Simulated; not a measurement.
# Meshes and cutoff for the phonons of KBr (Pm-3m), part 2 of 3

Aim: how dense must the meshes and how high the cutoff be for the phonons of KBr (Pm-3m)?

DFT LDA, scalar-relativistic, plane waves, PAW; PAW set soft_1.

So far, highest frequency on the path or at a solved wavevector (cm⁻¹): step 3 (the dispersion) 163; step 4 (q mesh 2×2×2) 163. The relaxed cell has a = 3.828 Å (conventional setting).

### 7. Comparing the runs

Times are for 4 threads of Arm Neoverse V2, shared host. Results by setting:

| no. | q mesh | k-mesh | mean frequency (cm⁻¹) | zero-point energy per atom (meV) | lowest frequency on the path (cm⁻¹) | time | memory (GiB) |
| --- | --- | --- | --- | --- | --- | --- | --- |
| 1 | 2×2×2 | 8×8×8 | 93.2 | 17.33 | 0 | 14 s | 0.52 |
| 2 | 3×3×3 | 9×9×9 | 93.6 | 17.4 | 0 | 32 s | 0.85 |
| 3 | 6×6×6 | 12×12×12 | 93.7 | 17.42 | 0 | 9.2 min | 2.5 |

The runs together. The phonon density of states by wavenumber; read off at these points; values in 1/cm⁻¹/cell:

```csv
wavenumber (cm⁻¹),"2×2×2, 8×8×8","3×3×3, 9×9×9","6×6×6, 12×12×12"
1.0,1.0e-5,1.0e-5,1.0e-5
5.0,1.1e-4,1.0e-4,1.0e-4
9.0,4.3e-4,4.5e-4,4.3e-4
15.0,0.00142,0.00129,0.0012
19.0,0.00261,0.00243,0.00228
23.0,0.00416,0.00379,0.00362
27.0,0.00594,0.00533,0.00506
31.0,0.00805,0.00732,0.00691
37.0,0.0126,0.0115,0.0108
41.0,0.0166,0.0153,0.0144
45.0,0.0223,0.0203,0.0191
49.0,0.0326,0.0295,0.0278
53.0,0.0549,0.0523,0.0491
57.0,0.0538,0.0520,0.0483
63.0,0.0405,0.0394,0.0383
67.0,0.0391,0.0375,0.0372
71.0,0.0389,0.0371,0.0389
75.0,0.0399,0.0389,0.0406
79.0,0.0596,0.0607,0.0689
85.0,0.0998,0.0942,0.112
89.0,0.145,0.114,0.132
93.0,0.108,0.140,0.116
97.0,0.0773,0.100,0.0782
101.0,0.0436,0.0434,0.0443
107.0,0.0461,0.0481,0.0480
111.0,0.0491,0.0633,0.0647
115.0,0.0495,0.0554,0.0539
119.0,0.0622,0.0676,0.0658
123.0,0.0603,0.0612,0.0618
127.0,0.0537,0.0614,0.0623
133.0,0.0319,0.0255,0.0271
137.0,0.0252,0.0215,0.0214
141.0,0.0216,0.0197,0.0183
145.0,0.0205,0.0184,0.0171
149.0,0.0188,0.0177,0.0156
155.0,0.0177,0.0169,0.0148
159.0,0.0108,0.0101,0.00893
163.0,1.8e-4,1.3e-4,1.8e-4
```

The runs together, line C_V. The C_V by temperature; values in J/mol-atom/K:

```csv
temperature (K),"2×2×2, 8×8×8","3×3×3, 9×9×9","6×6×6, 12×12×12"
0,0,0,0
50,14.3,14.2,14.2
100,21.3,21.3,21.3
150,23.2,23.2,23.2
200,23.9,23.9,23.9
250,24.3,24.3,24.3
300,24.5,24.5,24.5
350,24.6,24.6,24.6
400,24.7,24.7,24.7
450,24.7,24.7,24.7
500,24.8,24.8,24.8
550,24.8,24.8,24.8
600,24.8,24.8,24.8
650,24.8,24.8,24.8
700,24.9,24.9,24.9
750,24.9,24.9,24.9
800,24.9,24.9,24.9
850,24.9,24.9,24.9
900,24.9,24.9,24.9
950,24.9,24.9,24.9
1000,24.9,24.9,24.9
```

### 8. Another k mesh, k-mesh 2×2×2, q mesh 2×2×2

The k mesh is changed to 2×2×2 on a small fixed q mesh, to find the coarsest that serves.

Contents of input.yaml:

```yaml
crystal:
  lattice:
    - [3.8284122424, 0.0, 0.0]
    - [0.0, 3.8284122424, 0.0]
    - [0.0, 0.0, 3.8284122424]
  atoms:
    - { symbol: K, position: [0.0, 0.0, 0.0] }
    - { symbol: Br, position: [0.5, 0.5, 0.5] }
kpoints:
  mp_grid: { grid: [2, 2, 2] }
hamiltonian:
  xc: lda
  pseudopotentials: { kind: paw, paw: { folder: soft_1 }, xc_functional: pbe }
scf:
  occupations: { method: fixed }
output:
  eigenvalues: true
phonons:
  method: dfpt
  dielectric: true
  rigid_motions: translations
  qmesh: [2, 2, 2]
  temperatures: { t_max: 1000, t_step: 50 }
  qpath:
    path:
      - [[0.0, 0.0, 0.0], [0.0, 0.5, 0.0], [0.5, 0.5, 0.0], [0.0, 0.0, 0.0], [0.5, 0.5, 0.5], [0.0, 0.5, 0.0]]
      - [[0.5, 0.5, 0.5], [0.5, 0.5, 0.0]]
    npoints: 10
```

Command:

```sh
$ dft run input.yaml --threads 4 --pin off --max-ram 10240MiB --backend cpu --events-out ev --progress --plain --runs-dir out
```

Numbers of over 12 decimals in the logs are rounded to 6 here.

What it wrote:

```text
[...]
Crystal: 2 atoms, lattice volume = 56.112 Å³
Basis set: ecut = 420 eV, 1045 PW (Γ), exchange–correlation on 54×54×54 points (8 copies of the dense FFT grid, shifted against one another)
Bands: 12, of which v1, the nominal top of the filled ones, is band 8 counted from 1 (7 counted from 0)
Symmetry: 48 space group operations
k-points: 6 of 8 (irreducible under 8 space group operations)
[...]
SCF iter   1: F=—  HF=-4193.676798 eV  |F-HF|=—  |Δ(HF+E_count)|=         —  Δρ=3.56e-2  dr2=1.13e0  ethr=3.10e-3  ⟨swp⟩=4.0  Hψ=377  notcnv=0  defer=10
[...]
SCF iter   7: F=-4193.152720 eV  HF=-4193.152720 eV  |F-HF|=1.00e-11  |Δ(HF+E_count)|=   4.04e-9  Δρ=2.64e-7  dr2=2.44e-11  ethr=1.00e-12  ⟨swp⟩=7.2  Hψ=544  notcnv=0
SCF 1 converged in 7 iterations: F = -4193.152720 eV  dr2 = 2.44e-11
[...]
DFPT response loops at Γ: preconditioner auto → none (the input reference at scf.mixing.eps_inf says where Resta's filter doesn't serve); β = 0.50; Broyden in place of MSR1
── the response to a field inside a basis, on 8×8×8 k-points: an SCF that follows is theirs, and a resumed run solves both again ──
Bands: 9, of which v1, the nominal top of the filled ones, is band 8 counted from 1 (7 counted from 0)
k-points: 20 of 512
[...]
Eigensolver: Dense (20 Hₖ)
SCF iter   1: F=—  HF=-4193.602902 eV  |F-HF|=—  |Δ(HF+E_count)|=         —  Δρ=5.63e-3  dr2=3.52e-2  ethr=1.00e-1
[...]
SCF iter   6: F=-4193.591118 eV  HF=-4193.591118 eV  |F-HF|=2.22e-10  |Δ(HF+E_count)|=   4.81e-8  Δρ=1.14e-6  dr2=5.63e-10  ethr=9.30e-10
SCF 1 converged in 6 iterations: F = -4193.591118 eV  dr2 = 5.63e-10
[...]
WARN: field response: ε∞ stands inside a basis, on 8×8×8 points; the force constants stand on the 2×2×2 k-mesh, whose period is 7.74 times the interband length at k = (0.0000, 0.0000, 0.0000), direct gap 4.202 eV, under 14: take them and everything formed from them as unconverged, and compare with a denser kpoints.mp_grid
[...]
SCF converged after 7 iterations
Free energy (F): -4193.152720 eV
[...]
Internal energy: -4193.152720 eV  (E = F + TS)
E sigma→0 (E₀):  -4193.152720 eV
Fermi energy:    3.665621 eV
[...]
--- Band table (eV; the first three rows and the last of 6) ---
  k-point 0: bands = [... 4 lower, -8.3821, 3.3303, 3.3303, 3.3303, 7.5323, 8.7893, 8.7893, 13.2112]
  k-point 1: bands = [... 4 lower, -8.0893, 1.0309, 3.3070, 3.3070, 10.2793, 10.3151, 11.7675, 12.2465]
  k-point 2: bands = [... 4 lower, -8.3159, 1.8625, 1.8625, 3.6656, 8.3528, 9.8463, 11.3442, 11.3442]
  k-point 5: bands = [... 4 lower, -8.5723, 1.6760, 1.6760, 1.6760, 10.9587, 10.9587, 10.9587, 13.3345]
--- Phonons (Γ-DFPT): 2 representative perturbations + reference, on 6 of 8 k-points (Σ response iterations 6) ---
  k mesh reduced under 8 symmetry operations, with k and −k counted as one. Each operation leaves every solved perturbation unchanged. A smaller set is not considered because the run solves the response to a homogeneous field
  ASR residual: 3.074e-4 → 0.000e0 eV/Å²; symmetrization residual: 3.582e-6 eV/Å²
  ASR residual per site (eV/Å²): 3.07e-4 1.36e-4
  Γ frequencies (cm⁻¹): 0.00 0.00 0.00 80.86 80.86 80.86
  ε∞ (high-frequency dielectric tensor):
        3.128426     0.000000     0.000000
        0.000000     3.128426     0.000000
        0.000000     0.000000     3.128426
  ε⁰ (static dielectric tensor: ions relaxed, cell fixed):
       10.397077     0.000000     0.000000
        0.000000    10.397077    -0.000000
        0.000000    -0.000000    10.397077
  ε⁰ − ε∞ (ionic part):
        7.268651     0.000000     0.000000
        0.000000     7.268651    -0.000000
        0.000000    -0.000000     7.268651
  softest optical mode at Γ: 80.86 cm⁻¹; the repairs (sum rule, projections) moved no ω² at Γ by more than (1.51 cm⁻¹)²
  Born effective charges Z* (e; rows j = field, columns β = displacement):
    site 0:
         1.19286    0.00000    0.00000
         0.00000    1.19286    0.00000
         0.00000    0.00000    1.19286
    site 1:
        -1.19286   -0.00000   -0.00000
        -0.00000   -1.19286    0.00000
        -0.00000    0.00000   -1.19286
  Z* charge neutrality: 9.127e-4 e pre-enforcement
  solved inside a basis spanned on kpoints, on 8×8×8 k-points: ε∞ is read to err by 1.1e-2, Z* by 4.6e-2 e (field_mesh: kpoints solves on kpoints); Z* is corrected for what the basis lacks
  optical modes at Γ without the LO–TO term, one row a degenerate level:
      ω (cm⁻¹)  modes    IR ((D/Å)²/amu)
         80.86      3             3.7514
  optical modes at Γ + LO–TO along q̂ = [1.0000, 0.0000, 0.0000]:
      ω (cm⁻¹)  modes    IR ((D/Å)²/amu)
         80.86      2             2.5009
        147.42      1             1.2505
  optical modes at Γ + LO–TO along q̂ = [0.0000, 1.0000, 0.0000]:
      ω (cm⁻¹)  modes    IR ((D/Å)²/amu)
         80.86      2             2.5009
        147.42      1             1.2505
  optical modes at Γ + LO–TO along q̂ = [0.0000, 0.0000, 1.0000]:
      ω (cm⁻¹)  modes    IR ((D/Å)²/amu)
         80.86      2             2.5009
        147.42      1             1.2505
--- Phonons (arbitrary-q DFPT): 4 irreducible q on the 2×2×2 mesh ---
[...]
interpolated dispersion: 63 rows × 6 modes
[...]
zero-point energy: 0.026736 eV/cell   skipped modes (ω ≤ 0): 141, of them read as no rigid motion or as one in doubt: 138 (8.313e-1 modes/cell left out, lowest -75.26 cm⁻¹)   left out of the sums: 1.39e-1 of the cell's modes: C_V's classical limit lies that fraction below 3 k_B per atom; for a crystal, a wire or a layer, F and S can be off by more, and a phonons.interpolated_qmesh denser along its periods is the remedy for the sampling
```

Run time: 5.5 s. Hardware: 4 threads of Arm Neoverse V2, shared host; peak memory 0.39 GiB; 18 s of CPU time.

The run finished; it serves as a test, and its numbers are not taken as the result.

### 9. Another k mesh, k-mesh 4×4×4, q mesh 2×2×2

The k mesh is changed to 4×4×4 on a small fixed q mesh, to find the coarsest that serves.

Edit input.yaml of step 8 so:

```diff
@@ -9,3 +9,3 @@
 kpoints:
-  mp_grid: { grid: [2, 2, 2] }
+  mp_grid: { grid: [4, 4, 4] }
 hamiltonian:
```

What it wrote:

```text
[...]
Crystal: 2 atoms, lattice volume = 56.112 Å³
Basis set: ecut = 420 eV, 1045 PW (Γ), exchange–correlation on 54×54×54 points (8 copies of the dense FFT grid, shifted against one another)
Bands: 12, of which v1, the nominal top of the filled ones, is band 8 counted from 1 (7 counted from 0)
Symmetry: 48 space group operations
k-points: 18 of 64 (irreducible under 8 space group operations, time reversal used)
[...]
SCF iter   1: F=—  HF=-4194.233779 eV  |F-HF|=—  |Δ(HF+E_count)|=         —  Δρ=3.89e-2  dr2=1.45e0  ethr=3.10e-3  ⟨swp⟩=4.1  Hψ=1158  notcnv=0  defer=31
[...]
SCF iter   8: F=-4193.582241 eV  HF=-4193.582241 eV  |F-HF|=1.82e-12  |Δ(HF+E_count)|=  1.73e-11  Δρ=6.96e-8  dr2=2.36e-12  ethr=1.00e-12  ⟨swp⟩=8.1  Hψ=1350  notcnv=0
SCF 1 converged in 8 iterations: F = -4193.582241 eV  dr2 = 2.36e-12
[...]
Bands: 9, of which v1, the nominal top of the filled ones, is band 8 counted from 1 (7 counted from 0)
k-points: 20 of 512
[...]
Eigensolver: Dense (20 Hₖ)
SCF iter   1: F=—  HF=-4193.590515 eV  |F-HF|=—  |Δ(HF+E_count)|=         —  Δρ=2.26e-4  dr2=5.69e-5  ethr=1.00e-1
[...]
SCF iter   4: F=-4193.590496 eV  HF=-4193.590496 eV  |F-HF|=9.90e-10  |Δ(HF+E_count)|=   5.58e-8  Δρ=8.48e-6  dr2=2.74e-8  ethr=1.93e-9
SCF 1 converged in 4 iterations: F = -4193.590496 eV  dr2 = 2.74e-8
[...]
SCF converged after 8 iterations
Free energy (F): -4193.582241 eV
[...]
Internal energy: -4193.582241 eV  (E = F + TS)
E sigma→0 (E₀):  -4193.582241 eV
Fermi energy:    3.468764 eV
[...]
--- Band table (eV; the first three rows and the last of 18) ---
  k-point 0: bands = [... 4 lower, -8.2992, 3.1456, 3.1456, 3.1456, 7.4916, 8.7844, 8.7844, 13.2509]
  k-point 1: bands = [... 4 lower, -8.2043, 1.8210, 3.1360, 3.1360, 8.8068, 9.3148, 10.3605, 13.1438]
  k-point 2: bands = [... 4 lower, -8.0923, 0.8975, 3.1239, 3.1239, 10.2676, 10.3129, 11.7158, 12.1721]
  k-point 17: bands = [... 4 lower, -8.4906, 1.5237, 1.5237, 1.5237, 10.9364, 10.9364, 10.9364, 13.3241]
[...]
ASR residual: 7.912e-5 → 0.000e0 eV/Å²; symmetrization residual: 4.091e-6 eV/Å²
  ASR residual per site (eV/Å²): 7.91e-5 4.05e-7
  Γ frequencies (cm⁻¹): 0.00 0.00 0.00 105.46 105.46 105.46
  ε∞ (high-frequency dielectric tensor):
        3.128508     0.000000     0.000000
        0.000000     3.128508     0.000000
        0.000000     0.000000     3.128508
  ε⁰ (static dielectric tensor: ions relaxed, cell fixed):
        7.398417     0.000000     0.000000
        0.000000     7.398417     0.000000
        0.000000     0.000000     7.398417
  ε⁰ − ε∞ (ionic part):
        4.269910     0.000000     0.000000
        0.000000     4.269910     0.000000
        0.000000     0.000000     4.269910
[...]
Born effective charges Z* (e; rows j = field, columns β = displacement):
    site 0:
         1.19237    0.00000    0.00000
         0.00000    1.19237    0.00000
         0.00000    0.00000    1.19237
    site 1:
        -1.19237   -0.00000   -0.00000
        -0.00000   -1.19237    0.00000
         0.00000    0.00000   -1.19237
  Z* charge neutrality: 1.396e-3 e pre-enforcement
[...]
optical modes at Γ without the LO–TO term, one row a degenerate level:
      ω (cm⁻¹)  modes    IR ((D/Å)²/amu)
        105.46      3             3.7483
  optical modes at Γ + LO–TO along q̂ = [1.0000, 0.0000, 0.0000]:
      ω (cm⁻¹)  modes    IR ((D/Å)²/amu)
        105.46      2             2.4989
        162.18      1             1.2494
  optical modes at Γ + LO–TO along q̂ = [0.0000, 1.0000, 0.0000]:
      ω (cm⁻¹)  modes    IR ((D/Å)²/amu)
        105.46      2             2.4989
        162.18      1             1.2494
  optical modes at Γ + LO–TO along q̂ = [0.0000, 0.0000, 1.0000]:
      ω (cm⁻¹)  modes    IR ((D/Å)²/amu)
        105.46      2             2.4989
        162.18      1             1.2494
--- Phonons (arbitrary-q DFPT): 4 irreducible q on the 2×2×2 mesh ---
[...]
interpolated dispersion: 63 rows × 6 modes
[...]
```

The job ended after 7 s (4 threads; peak memory 0.4 GiB; 24 s of CPU time).

The run finished; it serves as a test, and its numbers are not taken as the result.

### 10. Another k mesh, k-mesh 6×6×6, q mesh 2×2×2

The k mesh is changed to 6×6×6 on a small fixed q mesh, to find the coarsest that serves.

Edit input.yaml of step 9 so:

```diff
@@ -9,3 +9,3 @@
 kpoints:
-  mp_grid: { grid: [4, 4, 4] }
+  mp_grid: { grid: [6, 6, 6] }
 hamiltonian:
```

What it wrote:

```text
[...]
Crystal: 2 atoms, lattice volume = 56.112 Å³
Basis set: ecut = 420 eV, 1045 PW (Γ), exchange–correlation on 54×54×54 points (8 copies of the dense FFT grid, shifted against one another)
Bands: 12, of which v1, the nominal top of the filled ones, is band 8 counted from 1 (7 counted from 0)
Symmetry: 48 space group operations
k-points: 40 of 216 (irreducible under 8 space group operations, time reversal used)
[...]
optical modes at Γ + LO–TO along q̂ = [0.0000, 1.0000, 0.0000]:
      ω (cm⁻¹)  modes    IR ((D/Å)²/amu)
        106.03      2             2.4989
        162.53      1             1.2494
  optical modes at Γ + LO–TO along q̂ = [0.0000, 0.0000, 1.0000]:
      ω (cm⁻¹)  modes    IR ((D/Å)²/amu)
        106.03      2             2.4989
        162.53      1             1.2494
--- Phonons (arbitrary-q DFPT): 4 irreducible q on the 2×2×2 mesh ---
[...]
interpolated dispersion: 63 rows × 6 modes
[...]
[key lines of the parts left out:]
SCF converged after 7 iterations
Free energy (F): -4193.590427 eV
Fermi energy:    3.461037 eV
```

It took 11 s on 4 threads; peak memory 0.46 GiB.

The highest optical mode at the zone centre (no LO-TO term) is 106.0 cm⁻¹, -0.0 cm⁻¹ against the base run.

The log warns of the k mesh: “the force constants stand on the 6×6×6 k-mesh, whose period is 13.72 times the interband length at k = (0.0000, 0.0000, 0.0000), direct gap 4.352 eV, under 14: take them and everything formed from them as unconverged”.

### 11. Another k mesh, q mesh 2×2×2

The k mesh is changed to 8×8×8 on a small fixed q mesh, to find the coarsest that serves.

Edit input.yaml of step 10 so:

```diff
@@ -9,3 +9,3 @@
 kpoints:
-  mp_grid: { grid: [6, 6, 6] }
+  mp_grid: { grid: [8, 8, 8] }
 hamiltonian:
```

What it wrote:

```text
[...]
Crystal: 2 atoms, lattice volume = 56.112 Å³
Basis set: ecut = 420 eV, 1045 PW (Γ), exchange–correlation on 54×54×54 points (8 copies of the dense FFT grid, shifted against one another)
Bands: 12, of which v1, the nominal top of the filled ones, is band 8 counted from 1 (7 counted from 0)
Symmetry: 48 space group operations
k-points: 75 of 512 (irreducible under 8 space group operations, time reversal used)
[...]
optical modes at Γ + LO–TO along q̂ = [0.0000, 1.0000, 0.0000]:
      ω (cm⁻¹)  modes    IR ((D/Å)²/amu)
        106.06      2             2.4989
        162.55      1             1.2495
  optical modes at Γ + LO–TO along q̂ = [0.0000, 0.0000, 1.0000]:
      ω (cm⁻¹)  modes    IR ((D/Å)²/amu)
        106.06      2             2.4989
        162.55      1             1.2495
--- Phonons (arbitrary-q DFPT): 4 irreducible q on the 2×2×2 mesh ---
[...]
interpolated dispersion: 63 rows × 6 modes
[...]
[key lines of the parts left out:]
SCF converged after 7 iterations
Free energy (F): -4193.590739 eV
Fermi energy:    3.460581 eV
```

Elapsed: 18 s, on 4 threads; peak memory 0.55 GiB; 66 s of CPU time.

The highest optical mode at the zone centre (no LO-TO term) is 106.1 cm⁻¹, +0.0 cm⁻¹ against the base run.

### 12. Another k mesh, k-mesh 12×12×12, q mesh 2×2×2

The k mesh is changed to 12×12×12 on a small fixed q mesh, to find the coarsest that serves.

Edit input.yaml of step 11 so:

```diff
@@ -9,3 +9,3 @@
 kpoints:
-  mp_grid: { grid: [8, 8, 8] }
+  mp_grid: { grid: [12, 12, 12] }
 hamiltonian:
```

What it wrote:

```text
[...]
Crystal: 2 atoms, lattice volume = 56.112 Å³
Basis set: ecut = 420 eV, 1045 PW (Γ), exchange–correlation on 54×54×54 points (8 copies of the dense FFT grid, shifted against one another)
Bands: 12, of which v1, the nominal top of the filled ones, is band 8 counted from 1 (7 counted from 0)
Symmetry: 48 space group operations
k-points: 196 of 1728 (irreducible under 8 space group operations, time reversal used)
[...]
optical modes at Γ + LO–TO along q̂ = [0.0000, 1.0000, 0.0000]:
      ω (cm⁻¹)  modes    IR ((D/Å)²/amu)
        106.06      2             2.5028
        162.62      1             1.2514
  optical modes at Γ + LO–TO along q̂ = [0.0000, 0.0000, 1.0000]:
      ω (cm⁻¹)  modes    IR ((D/Å)²/amu)
        106.06      2             2.5028
        162.62      1             1.2514
--- Phonons (arbitrary-q DFPT): 4 irreducible q on the 2×2×2 mesh ---
[...]
interpolated dispersion: 63 rows × 6 modes
[...]
[key lines of the parts left out:]
SCF converged after 7 iterations
Free energy (F): -4193.590752 eV
Fermi energy:    3.460547 eV
```

The job ended after 40 s (4 threads; peak memory 0.9 GiB; 2.5 min of CPU time).

Frequencies (cm⁻¹) solved at each irreducible wavevector; negative means imaginary. Frequencies by wavevector, by row:

| q in reciprocal lattice units | star | mode 1 | mode 2 | mode 3 | mode 4 | mode 5 | mode 6 |
| --- | --- | --- | --- | --- | --- | --- | --- |
| 0 0 0 | 1 | 0 | 0 | 0 | 106.1 | 106.1 | 106.1 |
| 0 0 -0.5 | 3 | 57.7 | 57.7 | 81.2 | 81.2 | 110.7 | 156.8 |
| 0 -0.5 -0.5 | 3 | 49.1 | 75.9 | 85.8 | 85.8 | 130.1 | 130.1 |
| -0.5 -0.5 -0.5 | 1 | 96.6 | 96.6 | 96.6 | 117.5 | 117.5 | 117.5 |

The highest optical mode at the zone centre (no LO-TO term) is 106.1 cm⁻¹, +0.0 cm⁻¹ against the base run.

### 13. The series together

Times are for 4 threads of Arm Neoverse V2, shared host. Results by setting:

```csv
no.,k-mesh,lowest mode on the q mesh (acoustic modes at Γ apart) (cm⁻¹),highest frequency on the path or at a solved wavevector (cm⁻¹),time,memory (GiB)
1,6×6×6,48.92,162.5,11 s,0.46
2,8×8×8,49.08,162.6,18 s,0.55
3,12×12×12,49.09,162.6,40 s,0.90
```

The runs together. The phonon density of states by wavenumber; read off at these points; values in 1/cm⁻¹/cell:

```csv
wavenumber (cm⁻¹),6×6×6,8×8×8,12×12×12
1.0,1.0e-5,1.0e-5,1.0e-5
7.0,2.2e-4,2.2e-4,2.2e-4
13.0,0.00103,0.00103,0.00103
17.0,0.00195,0.00194,0.00194
23.0,0.00417,0.00416,0.00416
29.0,0.00695,0.00693,0.00694
35.0,0.0110,0.0109,0.0109
41.0,0.0167,0.0166,0.0166
45.0,0.0224,0.0223,0.0223
51.0,0.0539,0.0531,0.0530
53.0,0.0544,0.0549,0.0549
57.0,0.0535,0.0538,0.0538
63.0,0.0404,0.0405,0.0405
69.0,0.0391,0.0392,0.0392
73.0,0.0389,0.0389,0.0389
79.0,0.0595,0.0596,0.0596
85.0,0.0998,0.0998,0.0998
89.0,0.146,0.145,0.145
91.0,0.138,0.139,0.139
95.0,0.0911,0.0912,0.0912
101.0,0.0436,0.0436,0.0436
107.0,0.0461,0.0461,0.0461
113.0,0.0487,0.0486,0.0486
119.0,0.0621,0.0622,0.0622
123.0,0.0602,0.0603,0.0603
129.0,0.0586,0.0585,0.0585
135.0,0.0273,0.0274,0.0273
141.0,0.0216,0.0216,0.0216
147.0,0.0194,0.0195,0.0194
151.0,0.0185,0.0185,0.0184
157.0,0.0147,0.0147,0.0147
163.0,1.6e-4,1.8e-4,2.3e-4
```

The runs together, line C_V. C_V, 6×6×6 = 8×8×8 = 12×12×12 against temperature:

```csv
temperature (K),"C_V, 6×6×6 = 8×8×8 = 12×12×12 (J/mol-atom/K)"
0,0
50,14.3
100,21.3
150,23.2
200,23.9
250,24.3
300,24.5
350,24.6
400,24.7
450,24.7
500,24.8
550,24.8
600,24.8
650,24.8
700,24.9
750,24.9
800,24.9
850,24.9
900,24.9
950,24.9
1000,24.9
```

(Part 2 of 3 ends here.)

[Logs are printed without paths, hosts, clocks, repeated set-up lines and the standing remarks that a program may print on its own settings, such as how far it seeks lower states.]

[Hosts, paths, dates, database ids (printed as entryN), source tags and the programs' standing remarks are cut or masked in the printed files.]
